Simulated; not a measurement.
# The vacancy V_F in CsHgF3 (Pm-3m) at charge −1, part 2 of 2

Wanted: the geometry of V_F at charge −1 in CsHgF3 (Pm-3m), and the states that it brings. We take a cell of 40 host atoms with 1 F taken out.

Plane-wave PAW DFT, PBEsol and LDA; relaxation and single points of a defect supercell at fixed charge in a uniform background.

So far: Starting point; Geometry, PBEsol.

**3. Single point on the relaxed structure**

Level of this step: plane-wave PAW DFT, PBEsol; single point of a charged defect supercell on the structure relaxed with PBEsol.

The relaxed structure is kept and the sampling changed to a 2×2×2 shifted mesh. This run also reports how far each state near the gap is spread.

The sampling is now a 2×2×2 shifted mesh.

Contents of qm1.point/input.yaml:

```yaml
crystal:
  checkpoint: "../qm1.relax.run"
  host: checkpoint
total_charge: -1
basis:
  ecutwfc: 420
  xc_grid: 2
hamiltonian:
  xc: pbesol
kpoints:
  mp_grid: { grid: [2, 2, 2], shift: [0.5, 0.5, 0.5] }
scf:
  occupations: { method: fermi_dirac, width: 0.01 }
  max_iter: 80
output:
  forces: true
  eigenvalues: true
  charged_corrections:
    epsilon: 3.33
    static_epsilon: 15.26
    defect_position: [0.25, 0.5, 0.25]
  eigenstates: { localisation: true }
  populations: true
  band_densities: [{ bands: [v1, v1] }, { bands: [c1, c1] }]
  write_density: true
  write_potential: true
  volumetric_format: npy
checkpoint:
  read: "../qm1.relax.run"
  write: "../qm1.point.run"
  compress: false
  write_wavefunctions: false
  write_every: 100000
```

The run is started by

```sh
$ dft run input.yaml --threads 4 --pin off --max-ram 6594MiB --backend cpu --events-out ev --progress --plain --runs-dir out
```

Numbers of over 12 decimals in the logs are rounded to 6 here.

Log:

```text
[...]
crystal.checkpoint: the structure is that of <dir>, a `relax` run, at its step 4: its result, under pbesol at a charge of -1 e; 39 atoms read, 0 with a starting moment; crystal.structure_sha256 for this input is
[...]
Crystal: 39 atoms, lattice volume = 764.283 Å³
Basis set: ecut = 420 eV, 14939 PW (Γ), exchange–correlation on 128×128×128 points (8 copies of the dense FFT grid, shifted against one another)
Bands: 237, of which v1, the nominal top of the filled ones, is band 197 counted from 1 (196 counted from 0)
Symmetry: 1 space group operations
[...]
k-points: 4 of 8 (time reversal used)
[...]
Stability of the state it starts from, as read at its close in the unpolarized treatment: not read negative (Ritz values of 1 − χ₀K, real part plus size of imaginary part, from 1.1 to 1.1, by its mixing steps under no symmetry)
[...]
iter 1 solved again at ethr=1.27e-5 eV; its pass at ethr=3.10e-3 eV (dr2=5.02e-2 eV) is discarded
[...]
SCF iter   9: F=-172446.170834 eV  HF=-172446.170834 eV  |F-HF|=5.41e-9  |Δ(HF+E_count)|=   4.19e-9  Δρ=1.80e-6  dr2=2.32e-8  ethr=2.54e-11  ⟨swp⟩=10.0  Hψ=6422  notcnv=0
SCF 1 converged in 9 iterations: F = -172446.170834 eV  dr2 = 2.32e-8
[...]
SCF converged after 9 iterations
Free energy (F): -172446.170834 eV
[...]
Internal energy: -172446.170834 eV  (E = F + TS)
E sigma→0 (E₀):  -172446.170834 eV
Fermi energy:    7.399749 eV
[...]
--- Forces (eV/Å), atoms counted from 1 ---
  atom   1  Cs     0.01170214     0.00023163     0.01229275
  atom   2  Hg     0.00059055     0.01908638    -0.00106494
  atom   3  F     -0.08050589     0.00547867     0.00010903
  atom   4  F     -0.00043539     0.00633444    -0.08042410
  [... 4 atoms left out ...]
  atom   9  F     -0.00039485     0.00700356     0.08061662
  [... 2 atoms left out ...]
  atom  12  Hg     0.00100536    -0.02160825     0.00023285
  atom  13  F     -0.07953517    -0.00596723    -0.00004428
  atom  14  F     -0.00033935    -0.00549893    -0.07871097
  [... 3 atoms left out ...]
  atom  18  F      0.00026248    -0.00640812     0.08107506
  [... 3 atoms left out ...]
  atom  22  F      0.07940291     0.00704805    -0.00052761
  [... 9 atoms left out ...]
  atom  32  F      0.07968421    -0.00693635    -0.00009110
  [... 7 atoms left out ...]
  max |Σ_I F_I| component: 4.12e-6 eV/Å
--- Charged-cell corrections in eV (Makov–Payne, q = -1.000 e, ε = 3.330 of the electrons, 15.260 with the ions) ---
[...]
E_corr1          = +0.670962  (monopole, q²α_M/2εL)
  F Makov-Payne    = n/a  (the rows are of the electrons' constant alone; dft place-levels tells what screens the charge)
[...]
--- Band table (eV) ---
[...]
[... further k-points left out ...]
--- Löwdin populations: 39 sites ---
  site symbol       q [e]
     0     Cs      8.2219
     1     Hg     18.7687
     2      F      7.6759
     3      F      7.6759
  [... 4 atoms left out ...]
     8      F      7.6759
  [... 2 atoms left out ...]
    11     Hg     18.7667
    12      F      7.6760
    13      F      7.6761
  [... 3 atoms left out ...]
    17      F      7.6760
  [... 3 atoms left out ...]
    21      F      7.6759
  [... 9 atoms left out ...]
    31      F      7.6760
  [... 7 atoms left out ...]
  spilling = 0.004772 (of n_electrons = 394.000000)
--- Band densities, each state counted as filled ---
  window                                       electrons  max residual (eV)  cut levels
  bands: [v1, v1]                               2.000000            6.2e-10           0
  bands: [c1, c1]                               2.000000             4.9e-5           0
```

The job ended after 53 s (4 threads of Arm Neoverse V2, shared host; peak memory 3.3 GiB).

Under PBEsol at a 2×2×2 shifted mesh the largest force component on this structure is 0.08 eV/Å.

States next to the filling edge at the first k-point, on the run's own zero (eigenstates.tsv). The participation number counts the atoms that a state is spread over, of 39; bands count from 0.

```
spin  band  energy (eV)  occupation  participation  largest share on  share
both   191        4.567        2.00           15.8                F5   0.16
both   192        5.217        2.00           19.0              Hg12   0.09
both   193        5.242        2.00           23.6               Hg2   0.06
both   194        5.272        2.00           13.8              Hg36   0.12
both   195        5.294        2.00           18.7              Hg16   0.07
both   196        6.789        2.00           23.3               Hg2   0.09
both   197        8.011        0.00           15.6               Hg2   0.15
both   198        8.258        0.00           18.2              Hg12   0.12
both   199        8.451        0.00           17.6               Hg7   0.10
both   200        9.009        0.00           20.5              Hg36   0.11
both   201        9.215        0.00           25.1              Hg26   0.08
```

Under PBEsol at the first k-point of a 2×2×2 shifted mesh, the highest filled state is spread over 23 of 39 atoms, and the lowest empty one, 1.22 eV above it, is spread over 16 of 39 atoms.

Löwdin populations of the atoms near the centre, and their excess over far atoms of the same element, which can also hold differences between inequivalent host sites (the log counts sites from 0):

| atom | distance from the centre (Å) | electrons | excess |
| --- | --- | --- | --- |
| Hg12 | 2.21 | 18.767 | 0.098 |
| Hg2 | 2.22 | 18.769 | 0.100 |
| F18 | 3.08 | 7.676 | -0.008 |
| F13 | 3.09 | 7.676 | -0.008 |
| F3 | 3.09 | 7.676 | -0.008 |
| F14 | 3.09 | 7.676 | -0.008 |
| F9 | 3.10 | 7.676 | -0.008 |
| F32 | 3.10 | 7.676 | -0.008 |

Smooth density of the highest filled band in the bc plane at fractional x = 0.250, through the centre, with atoms of Hg and F within 0.45 Å of it.

Ten steps, logarithmic in the rise over the least value, from '0' (0.01 × 1e-2 Å⁻³) to '9' (8.82 × 1e-2 Å⁻³), each cell a mean:
```
00000267300000000157410000
00122344321100011244322110
00234454432100013445443210
00245544543100024554455310
43355354454244324535445424
86355598354477635559835447
75355487354366535548745446
21245433553122124542355312
00234555543100023455554310
00123444322100012344433210
00111255311000001246411100
00000267400000000267500000
00000389600111110389610000
00011145312222222145311100
00123444444333334444432100
00134566665444455666653200
32133356456554556556433213
65221599656555566389822236
54222488556555566478613225
11134555565544556655544211
00124566554443445566543200
00112233333333333333222100
00000278401111111268500000
00000378500011100378610000
```
Columns run along b (9.1 Å), rows up along c (9.1 Å). Atoms in or near the plane, at fractional coordinates: Hg at (0.26, 0.25), F at (0.27, 0.00), F at (0.00, 0.25), Hg at (0.25, 0.75), F at (0.27, 0.50), F at (0.00, 0.75), Hg at (0.74, 0.25), F at (0.73, 0.00), Hg at (0.75, 0.75), F at (0.73, 0.50), F at (0.50, 0.75).

Smooth density of the lowest empty band in the bc plane at fractional x = 0.250, through the centre, with atoms of Hg and F within 0.45 Å of it.

Ten steps, logarithmic in the rise over the least value, from '_' (0.00 Å⁻³) to '@' (0.15 Å⁻³), each cell a mean:
```
________..--****::________________..==##++..________
______....--====--..____________..::====--::..______
______..::--------::____________..::--------::..____
____..::----::::--::____________..--::::::----..____
--==::--==--++==----..--++==++::::==--++======::--==
%%##----++++##**++==::**@@%%%%==::++==##**++==::++%%
****----++==**++==--..++######--::====**++====::==##
..::..::==::------::....::..::....--::--------::..::
____..::----------::____________..::--------::..____
______..::----==--..____________..::--==--::....____
________..--++**--..______________..==**==::..______
__________::**##::________________..++##==..________
__________--%%@@**..__........____--%%@@**__________
__________..==++--..::::::::::::....==++--__________
______..::--==========--------============--::..____
______::==++********++++======++********++++--..____
==++::::==--++**++****++++==++******++**==----..==++
@@%%==::::--@@@@********++++++****==%%@@##__::::**@@
####==::--::##%%++******++++++****++##%%**::--::++%%
..::..::==++++++******++====++++****++++++==--..::::
______::--++++++++++++====--====++++++++++==--..____
______......::--::------::::::----::::--::....______
__________::##%%++__............__::##%%++__________
__________--##@@++________________--##%%++..________
```
Columns run along b (9.1 Å), rows up along c (9.1 Å). Atoms in or near the plane, at fractional coordinates: Hg at (0.26, 0.25), F at (0.27, 0.00), F at (0.00, 0.25), Hg at (0.25, 0.75), F at (0.27, 0.50), F at (0.00, 0.75), Hg at (0.74, 0.25), F at (0.73, 0.00), Hg at (0.75, 0.75), F at (0.73, 0.50), F at (0.50, 0.75).

Electrostatic potential energy in the bc plane at fractional x = 0.250, through the centre, with atoms of Hg and F within 0.45 Å of it. With pseudopotentials it is smooth inside the atoms' cores, unlike the true potential.

Values in eV, 13 rows by 16 columns, each cell a mean:
```
 11  11  11  -1 -19   2  12  11  11  12   8 -15 -10  10  11  11
 11  11   9   2   0   7  11  12  12  11   9   2   0   7  11  11
-19   5  -4 -32 -35 -15   7 -12 -19   5  -5 -32 -35 -14   7 -11
-29   3  -7 -35 -37 -20   6 -20 -28   3  -8 -36 -37 -19   6 -20
 10  11   7  -5  -8   4  10  11  10  11   7  -5  -8   4  10  10
 11  11  11   4  -9   6  12  11  11  12  10  -6  -2  11  11  11
 11  11  12 -13 -36  -9  12  11  11  11   3 -33 -26   9  11  11
 11  11  11   6  -3   7  11  11  11  11  10  -1   2  10  11  11
  3  10   5 -13 -21  -5   8  10  10   9   2 -17 -18   0  10   6
-34   1  -5 -36 -38 -27   5  10  10   8 -14 -38 -38 -17   7 -25
 -6   9   3 -22 -29 -12   7  10  10   9  -3 -26 -27  -5   9  -1
 11  11  10   6   2   8  10  11  11  11   9   3   4   9  11  12
 11  11  12 -10 -33  -6  12  11  11  11   5 -29 -23   9  11  11
```
Columns run along b (9.1 Å; values clipped at the 3rd and 97th percentile), rows up along c (9.1 Å). Atoms in or near the plane, at fractional coordinates: Hg at (0.26, 0.25), F at (0.27, 0.00), F at (0.00, 0.25), Hg at (0.25, 0.75), F at (0.27, 0.50), F at (0.00, 0.75), Hg at (0.74, 0.25), F at (0.73, 0.00), Hg at (0.75, 0.75), F at (0.73, 0.50), F at (0.50, 0.75).

**4. Single point on the relaxed structure, LDA**

LDA on the same structure is run to see how far the result rests on the functional, though not on the errors that semilocal functionals share; the sampling changes too, to the zone centre alone, so differences hold both changes. This run also reports how far each state near the gap is spread.

The sampling is now the zone centre alone.

qm1.lda/input.yaml, as its differences from qm1.point/input.yaml of step 3:

```diff
@@ -8,5 +8,5 @@
 hamiltonian:
-  xc: pbesol
+  xc: lda
 kpoints:
-  mp_grid: { grid: [2, 2, 2], shift: [0.5, 0.5, 0.5] }
+  mp_grid: { grid: [1, 1, 1] }
 scf:
@@ -27,5 +27,5 @@
   volumetric_format: npy
+  elf: true
 checkpoint:
-  read: "../qm1.relax.run"
-  write: "../qm1.point.run"
+  write: "../qm1.lda.run"
   compress: false
```

Log:

```text
[...]
Crystal: 39 atoms, lattice volume = 764.283 Å³
Basis set: ecut = 420 eV, 14939 PW (Γ), exchange–correlation on 128×128×128 points (8 copies of the dense FFT grid, shifted against one another)
Bands: 237, of which v1, the nominal top of the filled ones, is band 197 counted from 1 (196 counted from 0)
Symmetry: 1 space group operations
[...]
k-points: 1
[...]
SCF iter   1: F=—  HF=-170484.368466 eV  |F-HF|=—  |Δ(HF+E_count)|=         —  Δρ=2.83e-2  dr2=4.50e0  ethr=1.77e-3  ⟨swp⟩=6.0  Hψ=881  notcnv=0  defer=8
[...]
SCF iter  10: F=-170483.064183 eV  HF=-170483.064183 eV  |F-HF|=4.13e-9  |Δ(HF+E_count)|=   3.05e-8  Δρ=1.73e-6  dr2=2.86e-8  ethr=2.54e-11  ⟨swp⟩=18.0  Hψ=1931  notcnv=0
SCF 1 converged in 10 iterations: F = -170483.064183 eV  dr2 = 2.86e-8
[...]
SCF converged after 10 iterations
Free energy (F): -170483.064183 eV
[...]
[... 9 atoms left out ...]
  atom  32  F     -0.02013950     0.00528205    -0.00137149
  [... 7 atoms left out ...]
  max |Σ_I F_I| component: 1.41e-6 eV/Å
[...]
E_corr1          = +0.670962  (monopole, q²α_M/2εL)
[...]
--- Band table (eV) ---
[...]
--- Löwdin populations: 39 sites ---
  site symbol       q [e]
     0     Cs      8.2190
     1     Hg     18.7932
     2      F      7.6659
     3      F      7.6658
  [... 4 atoms left out ...]
     8      F      7.6658
  [... 2 atoms left out ...]
    11     Hg     18.7917
    12      F      7.6660
    13      F      7.6660
  [... 3 atoms left out ...]
    17      F      7.6660
  [... 3 atoms left out ...]
    21      F      7.6659
  [... 9 atoms left out ...]
    31      F      7.6660
  [... 7 atoms left out ...]
  spilling = 0.004668 (of n_electrons = 394.000000)
--- Band densities, each state counted as filled ---
  window                                       electrons  max residual (eV)  cut levels
  bands: [v1, v1]                               2.000000             2.8e-9           0
  bands: [c1, c1]                               2.000000             1.1e-4           0
[key lines of the parts left out:]
Fermi energy:    6.750150 eV
```

Elapsed: 6.7 s, on 4 threads; peak memory 0.82 GiB; 24 s of CPU time.

Under LDA at the zone centre alone the largest force component on this structure is 0.16 eV/Å, so it isn't at rest in these settings.

Under LDA at the zone centre alone, the highest filled state is spread over 21 of 39 atoms, and the lowest empty one, 2.31 eV above it, is spread over 16 of 39 atoms.

Smooth density of the highest filled band in the bc plane at fractional x = 0.250, through the centre, with atoms of Hg and F within 0.45 Å of it.

Ten steps, logarithmic in the rise over the least value, from '_' (0.01 × 1e-2 Å⁻³) to '@' (8.11 × 1e-2 Å⁻³), each cell a mean:
```
__......____..________..........________..__......__
__....::::::::::::::......__....::::::::::::::::....
__..::--==++++++====--..____..::--==++++++++==--..__
____::==++++==++++++--..______::==++++==++**++==..__
==..--++**--**++++**==..--==::::++**--**++++**==..--
##==::++++**@@@@--**==..++**==::++++**@@%%==**==..++
**--::++**==%%##==**==..++**--::++**++%%##==**==..++
::__--++**==----++++==....::__::++**==----++++==....
__..::==++++++++++==--..______::==++++++++++==--..__
__..::----======----::..____..::::--========--::....
__..........______..................____............
__________::++++--____........____..==++==__________
__________--####==____..........__::**%%++__________
____........::--....::::::::::::::..::--........____
____..::--============----------============--::..__
____..--==++******++++==========++********++==::____
--....--==--++**==++++++======++++++==**==----::__::
++::..::::++@@@@**==++++++==++++++--%%@@%%::--::__==
==::..----==%%%%==++++++====++++++--##%%**::--::__--
..__..--==++++++++**++++======++++**++++++++==::____
____..--==++****++++====------==++++****++++--::..__
____....::::::::::------::::::------::::::::::....__
__________..++**--__....::::::......++**==____..____
__________--####==____..........__::**##++..________
```
Columns run along b (9.1 Å), rows up along c (9.1 Å). Atoms in or near the plane, at fractional coordinates: Hg at (0.26, 0.25), F at (0.27, 0.00), F at (0.00, 0.25), Hg at (0.25, 0.75), F at (0.27, 0.50), F at (0.00, 0.75), Hg at (0.74, 0.25), F at (0.73, 0.00), Hg at (0.75, 0.75), F at (0.73, 0.50), F at (0.50, 0.75).

From the caveats of place-levels on the PBEsol run of this state at a 2×2×2 shifted mesh, each cut to its opening words:

- charge −1: how wide its charge is, is not read beside other atoms or cores, and a band state would take no correction
- charge −1: a band-filling correction moves a carrier to the host's band edge, which changes its energy by -1.480 eV
- charge −1: its displacements don't fall off away from the defect: farther atoms stand 0.015 Å off the host's places

**5. Results**

* charge: −1
* total moment: none, the run has no spin polarisation
* energy gained in the first finished relaxation of this state as set up: 0.51 eV, from the randomly displaced start
* largest displacement from the ideal sites (PBEsol): 0.17 Å
* atoms nearest to the centre (PBEsol): Hg 2.21, Hg 2.22, F 3.08, F 3.09, F 3.09, F 3.09, F 3.10, F 3.10, F 3.10, F 3.11 Å
* highest filled state at the first k-point (PBEsol, 2×2×2 shifted mesh): spread over 23 of 39 atoms
* lowest empty state at the first k-point (PBEsol, 2×2×2 shifted mesh): 1.22 eV above it, spread over 16 of 39 atoms
* highest filled state at the first k-point (LDA, zone centre alone): spread over 21 of 39 atoms
* lowest empty state at the first k-point (LDA, zone centre alone): 2.31 eV above it, spread over 16 of 39 atoms

At charge −1 the cell relaxes by 0.51 eV from its start (a figure that depends in part on that start) in its first finished relaxation; after the last one (PBEsol) atoms stand up to 0.17 Å from the ideal sites; at the first k-point (PBEsol, 2×2×2 shifted mesh) the highest filled state is spread over 23 of 39 atoms and the lowest empty one lies 1.22 eV above it. place-levels (PBEsol) holds charge −1 at 0 μB, and puts (0/−1) at 0.53 eV (with band filling) (no change of the lowest state) above the valence top, with a gap of 0.53 eV. The energy fell by 0.511 eV from the randomly displaced start; against the sites as typed, F18 ends farthest off, by 0.17 Å, once the mean shift is taken out. Under PBEsol at a 2×2×2 shifted mesh, the place-levels run that reads this state adds a band-filling term of -1.48 eV, which it does where it finds carriers beyond a band edge of the host. Limits (PBEsol results): PBEsol makes the gap too small and tends to spread out bound carriers; spin–orbit coupling, which can matter with heavy atoms, is left out.

[Logs are printed without paths, hosts, clocks, repeated set-up lines and the standing remarks that a program may print on its own settings, such as how far it seeks lower states.]

[Hosts, paths, dates, database ids (printed as entryN), source tags and the programs' standing remarks are cut or masked in the printed files.]

[A defect's name tells the site on which it was built; relaxed atoms can leave that site.]

[For some hosts the program warned that the k-mesh of the response run may be too coarse for force constants and the static dielectric constant; such warnings are not shown here.]
